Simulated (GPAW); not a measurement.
# Does GdAl carry moments in GPAW?

Wanted: the moments of GdAl and the energy gained by spin polarisation.

Calculated with GPAW 26.7.0; PBE with U = 7.5 eV on Gd f; plane waves with GPAW's PAW setups, scalar-relativistic.

## 1. The structure

The structure is cubic, space group Pm-3m (No. 221). The conventional cell has a = 3.628 Å, b = 3.628 Å, c = 3.628 Å, α = 90.00°, β = 90.00°, γ = 90.00°. Nearest to Gd lie 8 Al at 3.14 Å. Al has 8 Gd at 3.14 Å nearest. Farther neighbours are not listed.

The cell comes from a database of computed structures and need not be the stable phase.

## 2. Order 1, typed as ferro +

The parallel start comes first: it fits the smallest cell, keeps the most symmetry and shows whether parallel moments form. A Hubbard U of customary size acts on the open shell; it was not fitted to this crystal.

The input, order1.py:

```python
import json
import numpy as np
from ase import Atoms
from ase.parallel import paropen, parprint
from gpaw import GPAW

atoms = Atoms(['Gd', 'Al'],
    cell=[[3.62796413, 0.0, 0.0],
         [0.0, 3.62796413, 0.0],
         [0.0, 0.0, 3.62796413]],
    scaled_positions=[[0.0, 0.0, 0.0],
         [0.5, 0.5, 0.5]],
    pbc=True,
    magmoms=[7.0, 0.0])
atoms.calc = GPAW(mode={'name': 'pw', 'ecut': 700},
    xc='PBE',
    kpts={'size': (6, 6, 6), 'gamma': True},
    occupations={'name': 'methfessel-paxton', 'width': 0.1},
    convergence={'density': 1e-05, 'energy': 1e-05},
    maxiter=200,
    charge=0.1,
    setups={'Gd': ':f,7.5'},
    symmetry={'tolerance': 1e-4},
    txt='order1.txt')
e = atoms.get_potential_energy(force_consistent=True)
res = {'free_energy': e, 'energy_sigma0': atoms.get_potential_energy(), 'fermi_energy': atoms.calc.get_fermi_level()}
res['moments'] = atoms.get_magnetic_moments().tolist()
res['total'] = atoms.get_magnetic_moment()
parprint('site moments (muB):', np.round(res['moments'], 3))
parprint(f"total moment: {res['total']:.3f} muB")
parprint(f'free energy: {e:.6f} eV')
atoms.calc.write('order1.gpw')
with paropen('results.json', 'w') as f:
    json.dump(res, f)
```

On the command line:

```
OMP_NUM_THREADS=1 python3 order1.py > order1.log
```

Numbers of over 12 decimals in the logs are rounded to 6 here.

Output:

```text
site moments (muB): [ 6.984 -0.04 ]
total moment: 7.089 muB
free energy: -18.986356 eV

--- order1.txt ---
Input parameters:
  mode=PW(ecut=700),
  charge=0.1,
  convergence={'density': 1e-05, 'energy': 1e-05},
  kpts=MonkhorstPack(size=(6, 6, 6), gamma=True),
  maxiter=200,
  occupations=Occupations(name='methfessel-paxton', width=0.1),
  setups={'Gd': ':f,7.5'},
  symmetry=Symmetry(tolerance=0.0001),
  xc=XC(name='PBE')

Diagonalizing LCAO Hamiltonian
Converting LCAO to pw mode
   .--------.
  /|        |
 * |        |
 | |   Al   |
 | .--------.
 |/        /
 Gd-------*

Atoms  # Å, Bohr magnetons
|   | symbol |        x |        y |        z |    initial magnetic moments |
|---|--------|----------|----------|----------|-----------------------------|
| 0 |     Gd | 0.000000 | 0.000000 | 0.000000 | ( 0.0000,  0.0000,  7.0000) |
| 1 |     Al | 1.813982 | 1.813982 | 1.813982 | ( 0.0000,  0.0000,  0.0000) |

Unit cell  # Å
| periodic |        x |        y |        z |  lengths |    angles |
|----------|----------|----------|----------|----------|-----------|
|      yes | 3.627964 | 0.000000 | 0.000000 | 3.627964 | 90.000000 |
|      yes | 0.000000 | 3.627964 | 0.000000 | 3.627964 | 90.000000 |
|      yes | 0.000000 | 0.000000 | 3.627964 | 3.627964 | 90.000000 |

Number of symmetries: 48

BZ-sampling:
  Number of BZ points: 216
  Number of IBZ points: 20

  Monkhorst-Pack size: [6, 6, 6]
  Monkhorst-Pack shift: [0.083333, 0.083333, 0.083333]

K-points  # in reciprocal-cell coordinates
|     |                                coordinates |     weight |
|-----|--------------------------------------------|------------|
|   0 | (  0.00000000,   0.00000000,   0.00000000) | 0.00462963 |
|   1 | (  0.16666667,   0.00000000,   0.00000000) | 0.02777778 |
|   2 | (  0.16666667,   0.16666667,   0.00000000) | 0.05555556 |
|   3 | (  0.16666667,   0.16666667,   0.16666667) | 0.03703704 |
|   4 | (  0.33333333,   0.00000000,   0.00000000) | 0.02777778 |
|   5 | (  0.33333333,   0.16666667,   0.00000000) | 0.11111111 |
|   6 | (  0.33333333,   0.16666667,   0.16666667) | 0.11111111 |
|   7 | (  0.33333333,   0.33333333,   0.00000000) | 0.05555556 |
|   8 | (  0.33333333,   0.33333333,   0.16666667) | 0.11111111 |
|   9 | (  0.33333333,   0.33333333,   0.33333333) | 0.03703704 |
| ... |                                            |            |
|  19 | (  0.50000000,   0.50000000,   0.50000000) | 0.00462963 |

Plane wave coefficients: 2040
Cutoff: 700.0 eV

Spin-components: 2 (collinear spins)
Bands:           21
Projectors:      13
Spin-degeneracy: 1
Datatype:        complex128

Parallelization:
  kpt:    1
  domain: 1
  band:   1

Density:
  Valence electrons: 21.0
  Components: 2
  Grid points: [24 24 24]
  Charge: 0.1  # |e|

Potential:
  Grid points: [24 24 24]

species:
  Gd:
    name:    Gadolinium
    Z:       64.0
    valence: 18
    core:    46
    charge:  0.0  # [|e|]
    Hubbard: {U: 7.5,  # eV
              l: 3,
              scale: True}
    compensation charges:
      type: gauss
      rc: 0.35  # [Å]
      lmax: 2
    cutoffs:
      filter: 1.17  # [Å]
      core: 1.83  # [Å]
    projectors
    | kind |    occ | energy [eV] | rcut [Å] |
    |------|--------|-------------|----------|
    |   5s |  2.000 |     -49.740 |    1.164 |
    |   6s |  2.000 |      -4.126 |    1.164 |
    |   5p |  6.000 |     -27.264 |    1.164 |
    |   6p |  0.000 |      -1.333 |    1.164 |
    |   5d |  1.000 |      -2.532 |    1.164 |
    |   4f |  7.000 |      -8.689 |    1.164 |
    |    d |        |      24.679 |    1.164 |
    |    f |        |      18.522 |    1.164 |

    Using partial waves for Gd as LCAO basis

  Al:
    name:    Aluminium
    Z:       13.0
    valence: 3
    core:    10
    charge:  0.0  # [|e|]
    compensation charges:
      type: gauss
      rc: 0.34  # [Å]
      lmax: 2
    cutoffs:
      filter: 1.91  # [Å]
      core: 2.36  # [Å]
    projectors
    | kind |    occ | energy [eV] | rcut [Å] |
    |------|--------|-------------|----------|
    |   3s |  2.000 |      -7.753 |    1.085 |
    |   3p |  1.000 |      -2.712 |    1.085 |
    |    s |        |      19.459 |    1.085 |
    |    p |        |      24.499 |    1.085 |
    |    d |        |       0.000 |    1.085 |

    Using partial waves for Al as LCAO basis

Reference energy: -313304.997190  # eV

eigensolver:
  PPCG
  Converge bands: occupied
  niter=2

density mixing:
  MSR1-Mixer
  Pratt-step length: 0.05
  Maximum mixing coefficient: 0.75
  Old densities: 10
  SVD Regularization: 0.005
  Good broyden scale: 1.0
  Trust region scale: 1.0
  Backstep threshold: 4.0
  History deletion threshold: 6.0
  Fourier metric: weight=20.0, sigma=0.015

occupation numbers:
  Methfessel-Paxton:
    width: 0.1000  # eV
    order: 0

poisson solver:
  ecut: 5600.0  # eV
  uniform background charge: 0.1  # electrons

xc functional:
  name: PBE with 2 nearest neighbor stencil

convergence criteria:
- Maximum integral of absolute [dens]ity change: 1e-05 electrons / valence electron
- Maximum [total energy] change in last 3 cyles: 1e-05 eV / valence electron
- Maximum integral of absolute [eigenst]ate change: 4e-08 eV^2 / valence electron
maximum number of iterations: 200

SCF iterations
|iter     |      energy | eigst |  dens |  magmom |
|---------|-------------|-------|-------|---------|
|iter:   1|       0s |  -23.228084 | -0.24 |       |  +7.0034|
|iter:   2|       2s |  -21.866107 | -1.42 | -0.90 |  +7.0042|
|iter:   3|       5s |  -19.346807 | -0.53 | -0.96 |  +7.0812|
|iter:   4|       7s |  -18.967692 | -1.07 | -1.21 |  +7.1423|
|iter:   5|       9s |  -18.997796 | -1.83 | -1.50 |  +7.1491|
|iter:   6|      12s |  -18.984793 | -2.98 | -1.85 |  +7.1211|
|iter:   7|      14s |  -18.983652 | -3.64 | -2.24 |  +7.0971|
|iter:   8|      16s |  -18.983712 | -5.27 | -3.00 |  +7.0926|
|iter:   9|      19s |  -18.983743c| -6.24 | -3.41 |  +7.0894|
|iter:  10|      21s |  -18.983744c| -7.89c| -4.31 |  +7.0891|
|iter:  11|      22s |  -18.983746c| -7.88c| -4.68 |  +7.0887|
|iter:  12|      24s |  -18.983746c| -8.45c| -5.50c|  +7.0886|

Converged in 12 steps
Energy contributions relative to reference atoms: (reference = -313304.997190)

Energy contributions:
  Kinetic:          41.259827
  Coulomb:         -36.668784
  Zero:             -0.559528
  External:          0.000000
  Xc:              -23.012652
  Entropy:          -0.005219
  Spinorbit:         0.000000
  ----------------------------
  Free energy:     -18.986356
  Extrapolated:    -18.983746

dipole moment: (-20.097816, -20.097816, -20.097816)  # |e|*Ang

Total magnetic moment: (0.000000, 0.000000, 7.088640)

Local magnetic moments
|        x |        y |         z |
|----------|----------|-----------|
| 0.000000 | 0.000000 |  6.983811 |  # Gd   0
| 0.000000 | 0.000000 | -0.039765 |  # Al   1

Fermi level: 8.430
Eigenvalues  # (at kpt = [0.000, 0.000, 0.000])
| band index |      eig [eV] | occ [0-1] |      eig [eV] | occ [0-1] |
|------------|---------------|-----------|---------------|-----------|
|          0 |       -36.783 |     1.000 |       -33.624 |     1.000 |
|        ... |               |           |               |           |
|          3 |       -14.005 |     1.000 |       -11.695 |     1.000 |
|          4 |         0.061 |     1.000 |         0.986 |     1.000 |
|          5 |         0.061 |     1.000 |         8.041 |     1.000 |
|          6 |         0.061 |     1.000 |         8.041 |     1.000 |
|          7 |         0.085 |     1.000 |        11.362 |     0.000 |
|          8 |         0.085 |     1.000 |        11.362 |     0.000 |
|          9 |         0.085 |     1.000 |        11.362 |     0.000 |
|         10 |         0.095 |     1.000 |        12.691 |     0.000 |
|         11 |         0.862 |     1.000 |        12.691 |     0.000 |
|         12 |         7.452 |     1.000 |        12.691 |     0.000 |
|         13 |         7.452 |     1.000 |        12.879 |     0.000 |
|         14 |        11.877 |     0.000 |        13.174 |     0.000 |
|         15 |        11.877 |     0.000 |        13.174 |     0.000 |
|         16 |        11.877 |     0.000 |        13.174 |     0.000 |
|         17 |        12.237 |     0.000 |        13.648 |     0.000 |
|        ... |               |           |               |           |
|         20 |        16.223 |     0.000 |        16.667 |     0.000 |

No gap
No difference between direct/indirect transitions
```

It took 29 s on 1 MPI rank of Arm Neoverse V2, shared host; peak memory 0.21 GiB.

Numbers from this step:

```
magnetization  : 7.089 μB
final state    : ferromagnetic
largest moment : 6.984 μB
```

After 12 cycles the largest moment stands at 6.98 μB.

## 3. Start 2: no spin polarisation

A run without seeds gives the energy of the state without moments.

The input, nospin.py:

```python
import json
import numpy as np
from ase import Atoms
from ase.parallel import paropen, parprint
from gpaw import GPAW

atoms = Atoms(['Gd', 'Al'],
    cell=[[3.62796413, 0.0, 0.0],
         [0.0, 3.62796413, 0.0],
         [0.0, 0.0, 3.62796413]],
    scaled_positions=[[0.0, 0.0, 0.0],
         [0.5, 0.5, 0.5]],
    pbc=True)
atoms.calc = GPAW(mode={'name': 'pw', 'ecut': 700},
    xc='PBE',
    kpts={'size': (6, 6, 6), 'gamma': True},
    occupations={'name': 'methfessel-paxton', 'width': 0.1},
    convergence={'density': 1e-05, 'energy': 1e-05},
    maxiter=200,
    charge=0.1,
    setups={'Gd': ':f,7.5'},
    symmetry={'tolerance': 1e-4},
    txt='nospin.txt')
e = atoms.get_potential_energy(force_consistent=True)
res = {'free_energy': e, 'energy_sigma0': atoms.get_potential_energy(), 'fermi_energy': atoms.calc.get_fermi_level()}
parprint(f'free energy: {e:.6f} eV')
atoms.calc.write('nospin.gpw')
with paropen('results.json', 'w') as f:
    json.dump(res, f)
```

On the command line:

```
OMP_NUM_THREADS=1 python3 nospin.py > nospin.log
```

Output:

```text
free energy: -7.053816 eV

--- nospin.txt ---
Input parameters:
  mode=PW(ecut=700),
  charge=0.1,
  convergence={'density': 1e-05, 'energy': 1e-05},
  kpts=MonkhorstPack(size=(6, 6, 6), gamma=True),
  maxiter=200,
  occupations=Occupations(name='methfessel-paxton', width=0.1),
  setups={'Gd': ':f,7.5'},
  symmetry=Symmetry(tolerance=0.0001),
  xc=XC(name='PBE')

Diagonalizing LCAO Hamiltonian
Converting LCAO to pw mode
   .--------.
  /|        |
 * |        |
 | |   Al   |
 | .--------.
 |/        /
 Gd-------*

Atoms  # Å, Bohr magnetons
|   | symbol |        x |        y |        z |    initial magnetic moments |
|---|--------|----------|----------|----------|-----------------------------|
| 0 |     Gd | 0.000000 | 0.000000 | 0.000000 | ( 0.0000,  0.0000,  0.0000) |
| 1 |     Al | 1.813982 | 1.813982 | 1.813982 | ( 0.0000,  0.0000,  0.0000) |

Unit cell  # Å
| periodic |        x |        y |        z |  lengths |    angles |
|----------|----------|----------|----------|----------|-----------|
|      yes | 3.627964 | 0.000000 | 0.000000 | 3.627964 | 90.000000 |
|      yes | 0.000000 | 3.627964 | 0.000000 | 3.627964 | 90.000000 |
|      yes | 0.000000 | 0.000000 | 3.627964 | 3.627964 | 90.000000 |

Number of symmetries: 48

BZ-sampling:
  Number of BZ points: 216
  Number of IBZ points: 20

  Monkhorst-Pack size: [6, 6, 6]
  Monkhorst-Pack shift: [0.083333, 0.083333, 0.083333]

Plane wave coefficients: 2040
Cutoff: 700.0 eV

Spin-components: 1 (collinear spins)
Bands:           17
Projectors:      13
Spin-degeneracy: 2
Datatype:        complex128

Parallelization:
  kpt:    1
  domain: 1
  band:   1

Density:
  Valence electrons: 21.0
  Components: 1
  Grid points: [24 24 24]
  Charge: 0.1  # |e|

Potential:
  Grid points: [24 24 24]

[... setups left out ...]
Reference energy: -313304.997190  # eV

eigensolver:
  PPCG
  Converge bands: occupied
  niter=2

density mixing:
  MSR1-Mixer
  Pratt-step length: 0.05
  Maximum mixing coefficient: 0.75
  Old densities: 10
  SVD Regularization: 0.005
  Good broyden scale: 1.0
  Trust region scale: 1.0
  Backstep threshold: 4.0
  History deletion threshold: 6.0
  Fourier metric: weight=20.0, sigma=0.015

occupation numbers:
  Methfessel-Paxton:
    width: 0.1000  # eV
    order: 0

poisson solver:
  ecut: 5600.0  # eV
  uniform background charge: 0.1  # electrons

xc functional:
  name: PBE with 2 nearest neighbor stencil

convergence criteria:
- Maximum integral of absolute [dens]ity change: 1e-05 electrons / valence electron
- Maximum [total energy] change in last 3 cyles: 1e-05 eV / valence electron
- Maximum integral of absolute [eigenst]ate change: 4e-08 eV^2 / valence electron
maximum number of iterations: 200

SCF iterations
|iter     |      energy | eigst |  dens |
|---------|-------------|-------|-------|
|iter:   1|       0s |    0.936646 | -0.12 |       |
|iter:   2|       1s |    1.591194 | -1.08 | -0.94 |
|iter:   3|       2s |    1.424327 | -2.18 | -1.42 |
|iter:   4|       3s |   -0.358258 | -1.92 | -1.51 |
|iter:   5|       4s |   -4.364027 | -2.09 | -1.40 |
|iter:   6|       5s |   -5.467410 | -2.60 | -1.49 |
|iter:   7|       6s |   -5.977617 | -2.45 | -1.62 |
|iter:   8|       7s |   -6.680922 | -2.40 | -1.89 |
|iter:   9|       8s |   -6.979928 | -2.69 | -2.12 |
|iter:  10|       9s |   -7.052811 | -2.79 | -2.12 |
|iter:  11|      10s |   -7.049143 | -3.26 | -2.16 |
|iter:  12|      11s |   -7.047812 | -3.61 | -2.56 |
|iter:  13|      12s |   -7.048080 | -4.55 | -3.07 |
|iter:  14|      13s |   -7.048106 | -5.95 | -3.88 |
|iter:  15|      14s |   -7.048115c| -6.70 | -4.22 |
|iter:  16|      15s |   -7.048115c| -7.48c| -4.90 |
|iter:  17|      15s |   -7.048115c| -8.29c| -5.56c|

Converged in 17 steps
Energy contributions relative to reference atoms: (reference = -313304.997190)

Energy contributions:
  Kinetic:          81.446661
  Coulomb:         -66.365573
  Zero:             -1.961921
  External:          0.000000
  Xc:              -20.161580
  Entropy:          -0.011402
  Spinorbit:         0.000000
  ----------------------------
  Free energy:      -7.053816
  Extrapolated:     -7.048115

dipole moment: (-19.537423, -19.537423, -19.537423)  # |e|*Ang

Fermi level: 7.928
Eigenvalues  # (at kpt = [0.000, 0.000, 0.000])
| band index |      eig [eV] | occ [0-2] |
|------------|---------------|-----------|
|          0 |       -32.876 |     2.000 |
|          1 |       -10.985 |     2.000 |
|          2 |       -10.985 |     2.000 |
|          3 |       -10.985 |     2.000 |
|          4 |         0.799 |     2.000 |
|          5 |         7.214 |     2.000 |
|          6 |         7.214 |     2.000 |
|          7 |         7.214 |     2.000 |
|          8 |         7.661 |     2.000 |
|          9 |         8.157 |     0.001 |
|         10 |         8.157 |     0.001 |
|         11 |        11.939 |     0.000 |
|         12 |        11.939 |     0.000 |
|         13 |        11.939 |     0.000 |
|         14 |        12.968 |     0.000 |
|         15 |        12.968 |     0.000 |
|         16 |        12.968 |     0.000 |

No gap
No difference between direct/indirect transitions
```

Elapsed: 19 s, on 1 MPI rank; peak memory 0.18 GiB.

Numbers from this step:

```
final state : non-magnetic (no spin polarisation)
```

It lies 11933 meV a seeded atom over the first start.

## 4. The states side by side

These are free energies at a smearing of 0.1 eV, so its entropy term is in the differences. They are divided by the number of seeded atoms, so that cells of unlike size compare.

Orders:

| start | final state | typed order kept | energy over the lowest (meV a seeded atom) | largest site moment (μB) | net moment (μB a primitive cell) | mesh matched | CPU time (s) |
| --- | --- | --- | --- | --- | --- | --- | --- |
| ferro + | ferromagnetic | yes | 0 | 6.984 | 7.089 | yes | 29.21 |
| no spin polarisation | non-magnetic | - | 11932 | 0 | 0 | yes | 18.81 |

## 5. Results

```yaml
lower_run: with moments
largest_site_moment: 6.98 μB
run_without_spin_seeds_over_the_lowest: 11932 meV a seeded atom
```

In words: The crystal holds moments, up to 6.98 μB, and gains 11932 meV a seeded atom by them. Under a U a spinless open shell is left with part-filled orbitals, which the U penalises, so its energy is no clean measure of what the moments gain. No antiferromagnetic order was tried, so the session says nothing on how the moments order. The f shell is half filled, so the spin-only picture is fair. The cell carries a charge of +0.1 e against a uniform background, so the results are those of a doped crystal. The smearing is not Fermi–Dirac, so its width is no temperature.

[Logs and program files are shortened in this print: banners, set-up blocks, solver, clock and traceback lines can be left out without a mark of their own.]

[Logs are printed without paths, hosts, clocks, repeated set-up lines and the standing remarks that a program may print on its own settings, such as how far it seeks lower states.]

[Hosts, paths, dates, database ids (printed as entryN), source tags and the programs' standing remarks are cut or masked in the printed files.]

[Where a cell is said to come from a database of computed structures, the database is the Materials Project.]
